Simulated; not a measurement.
# Tc of In2Au (Fm-3m) from its phonons, part 3 of 3

Each step names its level of theory.

So far, coupling constant λ: step 2 (electron–phonon run: finite displacements, PBEsol) 0.404; step 3 (resistivity: r2SCAN at its own relaxed cell) 0.408. Also log mean phonon energy ħω_log (meV): step 2 8.13; step 3 8.38.

## Step 4: Resistivity: spin–orbit coupling

Spin–orbit coupling splits bands near the Fermi level of heavy elements; the run uses the base functional.

This step: DFT PBEsol, spin-orbit coupling, plane waves, PAW.

Input file input.yaml:

```yaml
crystal:
  lattice:
    - [0.0, 3.2690589855, 3.2690589855]
    - [3.2690589855, 0.0, 3.2690589855]
    - [3.2690589855, 3.2690589855, 0.0]
  atoms:
    - { symbol: In, position: [0.25, 0.25, 0.25] }
    - { symbol: In, position: [0.75, 0.75, 0.75] }
    - { symbol: Au, position: [0.0, 0.0, 0.0] }
kpoints:
  mp_grid: { grid: [6, 6, 6] }
hamiltonian:
  xc: pbesol
  pseudopotentials: { kind: paw_fr }
scf:
  occupations: { method: methfessel_paxton, width: 0.2 }
output:
  eigenvalues: true
magnetization:
  noncollinear: true
  spin_orbit: true
phonons:
  method: dfpt
  qmesh: [2, 2, 2]
  temperatures: { t_max: 1000, t_step: 50 }
  qpath:
    path:
      - [[0.0, 0.0, 0.0], [0.5, 0.0, 0.5], [0.625, 0.25, 0.625]]
      - [[0.375, 0.375, 0.75], [0.0, 0.0, 0.0], [0.5, 0.5, 0.5], [0.5, 0.25, 0.75], [0.5, 0.0, 0.5]]
    npoints: 10
  electrical_resistivity:
    mesh: [8, 8, 8]
    temperatures: [20.0, 50.0, 80.0, 100.0, 150.0, 200.0, 273.0, 300.0, 400.0, 500.0, 600.0, 800.0]
  superconductivity: { mesh: [8, 8, 8], eliashberg_equations: false }
```

Started as:

```console
$ dft run input.yaml --threads 8 --pin off --max-ram 16384MiB --backend cpu --events-out ev --progress --plain --runs-dir out
```

Numbers of over 12 decimals in the logs are rounded to 6 here.

The log of the run:

```text
[...]
non-collinear run that drives no moment, with spin-orbit: no starting moment large enough to seed its density (crystal.atoms[].spin), no starting occupations that ask for one, no magnetisation constraint and no magnetic field, so the semilocal B_xc is pinned to zero
Crystal: 3 atoms, lattice volume = 69.871 Å³
Basis set: ecut = 420 eV, 1363 PW (Γ), exchange–correlation on 64×64×64 points (8 copies of the dense FFT grid, shifted against one another)
Bands: 54, of which v1, the nominal top of the filled ones, is band 45 counted from 1 (44 counted from 0)
Symmetry: 48 space group operations + 48 with time reversal
k-points: 16 of 216
Projection manifold: j_resolved (fully-relativistic pseudo-atomic orbitals)
[...]
SCF iter   1: F=—  HF=-24104.438547 eV  |F-HF|=—  |Δ(HF+E_count)|=         —  Δρ=1.55e-1  dr2=2.76e1  dr2_m=0.00e0 (ungated)  ethr=3.10e-3  |M|=0.00e0 ∫|m|=0.00e0 μB  |m|>n=0.0e0 m-floor=0.0e0 τ_xc=0.0e0  β_m=0.30  ⟨swp⟩=6.6  Hψ=1940  notcnv=0
[...]
SCF iter   2: F=—  HF=-24099.878279 eV  |F-HF|=—  |Δ(HF+E_count)|=    4.56e0  S|Δr|=    0.00e0  Δρ=4.73e-2  dr2=2.25e0  dr2_m=0.00e0 (ungated)  ethr=3.10e-3  |M|=0.00e0 ∫|m|=0.00e0 μB  |m|>n=0.0e0 m-floor=0.0e0 τ_xc=0.0e0  β_m=0.27  ⟨swp⟩=3.9  Hψ=1118  notcnv=0  defer=54
[...]
spin=Noncollinear: Kerker preconditioning applied to the charge; magnetization (m_x, m_y, m_z) channels mix plain (no charge-response kernel on spin).
SCF iter   3: F=—  HF=-24099.288919 eV  |F-HF|=—  |Δ(HF+E_count)|=   5.89e-1  S|Δr|=    0.00e0  Δρ=1.90e-2  dr2=2.03e-1  dr2_m=0.00e0 (ungated)  ethr=3.10e-3  |M|=0.00e0 ∫|m|=0.00e0 μB  |m|>n=0.0e0 m-floor=0.0e0 τ_xc=0.0e0  β_m=0.63  ⟨swp⟩=2.2  Hψ=682  notcnv=0  defer=52
[...]
SCF iter  13: F=-24099.229203 eV  HF=-24099.229203 eV  |F-HF|=3.64e-12  |Δ(HF+E_count)|=  5.46e-11  S|Δr|=    0.00e0  Δρ=4.37e-8  dr2=9.36e-13  dr2_m=0.00e0 (ungated)  ethr=1.00e-12  |M|=0.00e0 ∫|m|=0.00e0 μB  |m|>n=0.0e0 m-floor=0.0e0 τ_xc=0.0e0  ⟨swp⟩=13.2  Hψ=2193  notcnv=0
SCF 1 converged in 13 iterations: F = -24099.229203 eV  dr2 = 9.36e-13
[...]
DFPT response loops at q = (0, 0, 0) (fractional): preconditioner auto → Kerker (q_TF=auto, 2.535 Å⁻¹) (partly filled bands, converged f_vac=0.044); β = 1.00, the filter's whole step (`scf.mixing.beta` (0.30) is not read by the response loops under this deck's `scf.mixing.preconditioner`; to damp them name `kerker` or `kerker_dos`, under which they read `scf.mixing.beta`, and type it under 1.00, their step now; both keys bind the ground state too); Broyden in place of MSR1
[...]
Projection manifold: j_resolved (fully-relativistic pseudo-atomic orbitals)
SCF iter   1: F=—  HF=-24104.438547 eV  |F-HF|=—  |Δ(HF+E_count)|=         —  Δρ=1.55e-1  dr2=2.76e1  dr2_m=0.00e0 (ungated)  ethr=3.10e-3  |M|=0.00e0 ∫|m|=0.00e0 μB  |m|>n=0.0e0 m-floor=0.0e0 τ_xc=0.0e0  β_m=0.30  ⟨swp⟩=6.6  Hψ=1940  notcnv=0
[...]
SCF iter  13: F=-24099.229203 eV  HF=-24099.229203 eV  |F-HF|=3.64e-12  |Δ(HF+E_count)|=  5.82e-11  S|Δr|=    0.00e0  Δρ=4.37e-8  dr2=9.27e-13  dr2_m=0.00e0 (ungated)  ethr=1.00e-12  |M|=0.00e0 ∫|m|=0.00e0 μB  |m|>n=0.0e0 m-floor=0.0e0 τ_xc=0.0e0  ⟨swp⟩=3.1  Hψ=977  notcnv=0
SCF 2 converged in 13 iterations: F = -24099.229203 eV  dr2 = 9.27e-13
[...]
SCF converged after 13 iterations
[...]
Magnetization: |M| = 0.0000 μB,  M = (+0.0000, +0.0000, +0.0000) μB
Absolute magnetization: 0.0000 μB (∫|m|)
  site 0: m = (+0.0000, +0.0000, +0.0000) μB, |m| = 0.0000 μB  (R = 1.17 Å)
  site 1: m = (+0.0000, +0.0000, +0.0000) μB, |m| = 0.0000 μB  (R = 1.17 Å)
  site 2: m = (+0.0000, +0.0000, +0.0000) μB, |m| = 0.0000 μB  (R = 1.17 Å)
Free energy (F): -24099.229203 eV
[...]
Internal energy: -24099.219549 eV  (E = F + TS)
E sigma→0 (E₀):  -24099.226790 eV
Entropy (-TS):   -0.009654 eV (-3.218 meV/atom)
Fermi energy:    12.486117 eV
[...]
--- Band table (eV; the first three rows and the last of 16) ---
  k-point 0: bands = [... 41 lower, 12.7407, 15.1583, 15.1583, 15.4909, 15.4909, 15.6468, 15.6468, 15.6468, ... 5 higher]
  k-point 1: bands = [... 41 lower, 11.8244, 13.7481, 13.7481, 14.3559, 14.3559, 14.8458, 14.8458, 16.3424, ... 5 higher]
  k-point 2: bands = [... 41 lower, 9.3593, 13.3476, 13.3476, 13.9834, 13.9834, 14.0095, 14.0095, 15.7010, ... 5 higher]
  k-point 15: bands = [... 41 lower, 8.5423, 9.4023, 9.4023, 10.4756, 10.4756, 14.4112, 14.4112, 16.3533, ... 5 higher]
--- Phonons (Γ-DFPT): 2 representative perturbations + reference (Σ response iterations 8) ---
  ASR residual: 4.441e-5 → 0.000e0 eV/Å²; symmetrization residual: 1.893e-7 eV/Å²
  ASR residual per site (eV/Å²): 2.61e-6 2.61e-6 4.44e-5
  Γ frequencies (cm⁻¹): 0.00 0.00 0.00 115.92 115.92 115.92 120.93 120.93 120.93
--- Phonons (arbitrary-q DFPT): 3 irreducible q on the 2×2×2 mesh ---
[...]
interpolated dispersion: 62 rows × 9 modes
[...]
--- Electrical resistivity: potentials and phonons of a 2×2×2 supercell ---
[...]
at the Fermi level of each mesh (of a tensor a third of its trace):
[...]
8×8×8                     0.5257              6.1998    0.3960    0.3642           8.279
          4×4×4                     0.4460              4.3230    0.3266    0.3143           9.087
  resistivity on the deck's mesh, µΩ·cm:
[...]
20.00     1.3304e-1              no     1.3304e-1     1.3304e-1     1.3304e-1       1.7818e-1         1.5853e-1
     50.00      1.1428e0              no      1.1428e0      1.1428e0      1.1428e0        1.2418e0          1.2463e0
     80.00      2.4318e0              no      2.4318e0      2.4318e0      2.4318e0        2.5149e0          2.6373e0
    100.00      3.2761e0              no      3.2761e0      3.2761e0      3.2761e0        3.3496e0          3.5489e0
    150.00      5.2936e0              no      5.2936e0      5.2936e0      5.2936e0        5.3632e0          5.7286e0
    200.00      7.2263e0              no      7.2263e0      7.2263e0      7.2263e0        7.3059e0          7.8194e0
    273.00      9.9635e0              no      9.9635e0      9.9635e0      9.9635e0        1.0066e1          1.0785e1
    300.00      1.0958e1              no      1.0958e1      1.0958e1      1.0958e1        1.1070e1          1.1865e1
    400.00      1.4591e1              no      1.4591e1      1.4591e1      1.4591e1        1.4740e1          1.5811e1
    500.00      1.8171e1              no      1.8171e1      1.8171e1      1.8171e1        1.8359e1          1.9702e1
    600.00      2.1729e1              no      2.1729e1      2.1729e1      2.1729e1        2.1958e1          2.3571e1
    800.00      2.8831e1              no      2.8831e1      2.8831e1      2.8831e1        2.9144e1          3.1290e1
[...]
vibrations of 8 cells: unjudged by the run; compare a larger repeat
[...]
--- Superconductivity: potentials and phonons of a 2×2×2 supercell ---
  pairing by harmonic phonons, in the closed forms alone; spin fluctuations are left out
           mesh         λ    ħω_log (meV)  μ* declared at (meV)
          8×8×8    0.3960           8.279               10.621
          4×4×4    0.3266           9.087               11.174
  λ by the species' shares of the modes' patterns: In 0.2374, Au 0.1585
[...]
0.08      0.597         0.607             -             -             -             -              -
      0.10      0.380         0.387             -             -             -             -              -
      0.12      0.222         0.225             -             -             -             -              -
      0.13      0.162         0.164             -             -             -             -              -
      0.14      0.114         0.116             -             -             -             -              -
      0.16      0.050         0.050             -             -             -             -              -
      0.20      0.004         0.004             -             -             -             -              -
[...]
vibrations of 8 cells: unjudged by the run; compare a larger repeat
[...]
```

The job ended after 3.5 min (8 threads of Arm Neoverse V2, shared host; peak memory 8.6 GiB; 26 min of CPU time).

This step gave:

| Property | Result |
| --- | --- |
| volume per atom | 23.29 Å³ |
| zero point energy | 0.05317 eV/cell |
| highest frequency, solved or plainly interpolated | 150.2 cm⁻¹ |
| Debye temperature (second moment) | 190 K |
| resistivity at 300 K | 10.96 μΩ cm |
| coupling constant λ | 0.396 |
| density of states at the Fermi level | 0.5257 states/eV a spin and cell |
| log mean phonon energy ħω_log | 8.279 meV |
| transport coupling constant λ_tr | 0.3642, 0.3642, 0.3642 (xx, yy, zz) |
| Drude plasma energy | 6.2, 6.2, 6.2 eV (xx, yy, zz) |
| resistivity times mean free path | 13.7, 13.7, 13.7 × 10⁻¹⁶ Ω m² (xx, yy, zz) |
| second-moment phonon energy ħω₂ | 10.62 meV |

Transition temperatures:

```
  μ*  McMillan Tc (K)  Allen–Dynes Tc (K)
0.08            0.597               0.607
 0.1             0.38               0.387
0.12            0.222               0.225
0.13            0.162               0.164
0.14            0.114               0.116
0.16           0.0498              0.0505
 0.2          0.00408             0.00412
```

The Eliashberg function α²F has structure finer than the step of the table below, so its rows give means over 0.5 meV, whole bins alone (the curve runs from 0.073 to 18.6 meV). Peaks (meV: height): α²F 5.17: 0.137, 9.40: 0.203, 12.17: 0.190, 16.98: 0.36; α²F tr 6.63: 0.137, 9.40: 0.203, 12.17: 0.167, 16.98: 0.397.

Table of Eliashberg function α²F by phonon energy; means over each step:

```
phonon energy (meV)      α²F   α²F tr
                0.5   9.4e-6        0
                1.0   3.0e-4   9.4e-5
                1.5  0.00139   5.7e-4
                2.0  0.00493  0.00203
                2.5   0.0133  0.00609
                3.0   0.0210   0.0111
                3.5   0.0328   0.0204
                4.0   0.0594   0.0429
                4.5    0.120   0.0989
                5.0    0.135    0.117
                5.5    0.136    0.123
                6.0    0.132    0.127
                6.5    0.121    0.129
                7.0   0.0881   0.0924
                7.5   0.0554   0.0534
                8.0   0.0370   0.0315
                8.5   0.0371   0.0310
                9.0    0.119    0.114
                9.5    0.144    0.150
               10.0   0.0900    0.105
               10.5   0.0976    0.108
               11.0    0.114    0.117
               11.5    0.147    0.138
               12.0    0.181    0.161
               12.5    0.170    0.140
               13.0    0.161    0.123
               13.5    0.144    0.109
               14.0   0.0921   0.0776
               14.5   0.0894   0.0920
               15.0   0.0386   0.0394
               15.5   0.0453   0.0303
               16.0    0.203    0.195
               16.5    0.270    0.272
               17.0    0.327    0.360
               17.5    0.193    0.222
               18.0    0.122    0.143
```

The Eliashberg function α²F has structure finer than the step of the table below, so its rows give means over 0.5 meV, whole bins alone (the curve runs from 0.073 to 18.6 meV). Peaks (meV: height): α²F 5.17: 0.137, 9.40: 0.203, 12.17: 0.190, 16.98: 0.36; In 5.03: 0.0569, 12.17: 0.169, 16.98: 0.298; Au 5.76: 0.0822, 9.40: 0.134, 16.11: 0.0777.

Eliashberg function α²F against phonon energy; means over each step:

```
phonon energy (meV)      α²F       In       Au
                0.5   9.4e-6   9.4e-6   9.4e-6
                1.0   3.0e-4   1.6e-4   1.6e-4
                1.5  0.00139   7.2e-4   6.7e-4
                2.0  0.00493  0.00258  0.00237
                2.5   0.0133  0.00688  0.00643
                3.0   0.0210   0.0107   0.0104
                3.5   0.0328   0.0160   0.0168
                4.0   0.0594   0.0275   0.0320
                4.5    0.120   0.0513   0.0683
                5.0    0.135   0.0565   0.0787
                5.5    0.136   0.0555   0.0810
                6.0    0.132   0.0515   0.0802
                6.5    0.121   0.0449   0.0756
                7.0   0.0881   0.0328   0.0552
                7.5   0.0554   0.0218   0.0336
                8.0   0.0370   0.0133   0.0237
                8.5   0.0371   0.0112   0.0259
                9.0    0.119   0.0391   0.0801
                9.5    0.144   0.0592   0.0852
               10.0   0.0900   0.0738   0.0162
               10.5   0.0976   0.0908  0.00682
               11.0    0.114    0.104   0.0107
               11.5    0.147    0.129   0.0178
               12.0    0.181    0.160   0.0209
               12.5    0.170    0.150   0.0195
               13.0    0.161    0.141   0.0197
               13.5    0.144    0.128   0.0155
               14.0   0.0921   0.0792   0.0129
               14.5   0.0894   0.0742   0.0152
               15.0   0.0386   0.0289  0.00974
               15.5   0.0453   0.0282   0.0171
               16.0    0.203    0.142   0.0613
               16.5    0.270    0.199   0.0703
               17.0    0.327    0.265   0.0628
               17.5    0.193    0.148   0.0452
               18.0    0.122   0.0905   0.0318
```

## Step 5: Outcome

```yaml
meshes: q 2×2×2, k 6×6×6, scattering 8×8×8
coupling_constant_lambda: 0.396
log_mean_phonon_energy_omega_log: 8.28 meV
allen_dynes_tc_at_mu_star_0p1: 0.387 K
allen_dynes_tc_at_mu_star_0p13: 0.164 K
```

What this shows: In the last run (PBEsol, spin–orbit coupling, q 2×2×2, k 6×6×6, scattering 8×8×8), with λ = 0.40 and ħω_log = 8.28 meV, Tc at μ* = 0.13 is 0.16 K by McMillan's formula and 0.16 K by Allen and Dynes's. Allen and Dynes's formula meets the measured 0.2 K at μ* near 0.12. Raising μ* from 0.10 to 0.16 lowers the Allen–Dynes value from 0.39 to 0.051 K. By the run's own test λ is not converged in the fine mesh: it moves by 18 % between the two finest. The run's transport test calls it not converged in the mesh; ρ(300 K) moves by 85 % in the component that moves most. λ of these runs moves by 7 to 18 % between their two finest meshes, and Tc by more, so small gaps between the runs or to the measured value rank nothing. These meshes are coarse. Over the runs, λ takes the values 0.404, 0.408 and 0.396, in the order shown. μ* is a typed number, phonons are harmonic, and spin fluctuations are left out; at μ* = 0.13 McMillan's formula turns 1 % in λ into about 7.9 % in Tc.

Computed beside measured:

```
                                                   quantity  measured  Allen–Dynes, PBEsol, q 2×2×2, fine 8×8×8, displacements  Allen–Dynes, r2SCAN, q 2×2×2, fine 8×8×8  Allen–Dynes, PBEsol SOC, q 2×2×2, fine 8×8×8
superconducting transition temperature (μ* = 0.13) (kelvin)       0.2                                            0.19 (-6.0 %)                             0.21 (+4.0 %)                                0.16 (-18.0 %)
```

Measured values from arxiv:cond-mat/0110281 (2001).

**Verdict.** For the superconducting transition temperature, of the levels listed nearest comes Allen–Dynes, r2SCAN, q 2×2×2, fine 8×8×8 (+4.0 %, good agreement) and farthest Allen–Dynes, PBEsol SOC, q 2×2×2, fine 8×8×8 (-18.0 %, fair agreement). Limits of convergence are named above.

[Logs are printed without paths, hosts, clocks, repeated set-up lines and the standing remarks that a program may print on its own settings, such as how far it seeks lower states.]

[Hosts, paths, dates, database ids (printed as entryN), source tags and the programs' standing remarks are cut or masked in the printed files.]
